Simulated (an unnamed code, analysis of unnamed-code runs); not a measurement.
Records of electronic-structure calculations.

### RbVF3 (Pm-3m): does an added electron stay on V?

The cell holds 80 atoms: 16 Rb, 16 V and 48 F. Cell: a = 11.857 Å, b = 11.857 Å, c = 11.857 Å, α = 60.0°, β = 60.0°, γ = 60.0°. It derives from RbVF3 (space group Pm-3m). Nearest the centre at fractional (0.500, 0.500, 0.250): F69 at 0.00 Å, V4 at 2.09 Å, V63 at 2.10 Å, F28 at 2.96 Å, F45 at 2.96 Å, F36 at 2.96 Å, F57 at 2.96 Å, Rb22 at 2.96 Å. The cell carries charge −1.

- method: plane-wave PAW DFT, PBEsol+U; relaxation of all atoms of a supercell at fixed charge in a uniform background; PAW set soft_1 (and 2 further levels or steps)
- program: the unnamed code and analysis of the unnamed code runs 0.2.0
- settings of one run: cutoff 420 eV, 1×1×1 k-mesh, smearing width 0.01 eV, sites (62, 3), host order ferromagnetic, high spin, PAW set soft 1, cell from the host's, relaxed in a run of its own, Hubbard terms V d U_eff 4.5 eV
- cost: 2 runs, 5.7 min in all on 4 threads of AMD EPYC 7R43, shared host (the runs of this entry)
- notes: The cell carries charge −1 in a uniform background. The run is spin-polarised, with a total moment of 49.00 μB a cell (absolute 49.92). One k-point samples the zone, so gaps and level spacings can miss the band edges. Limits: sampling at the zone centre alone can move energies of charged and open-shell states by tenths of an eV or more in cells of this size; gap and trapping depend on the U chosen (V d 4.5 eV).
- carrier trapped on the chosen site: no
- size of the moment change on that site: 0.00 μB

With PBEsol+U (4.5 eV) (V d 4.5 eV) the electron does not stay on the chosen V atom: it is spread over more than 30 atoms in effect, so no hop between such sites was computed. The magnetic order was assumed and need not be the ground state; parallel spins on neighbours help a carrier to spread. The search for lower electronic states was switched off. Another U, a hybrid or another start may give another answer.

[Hosts, paths, dates, database ids (printed as entryN), source tags and the programs' standing remarks are cut or masked in the printed files.]
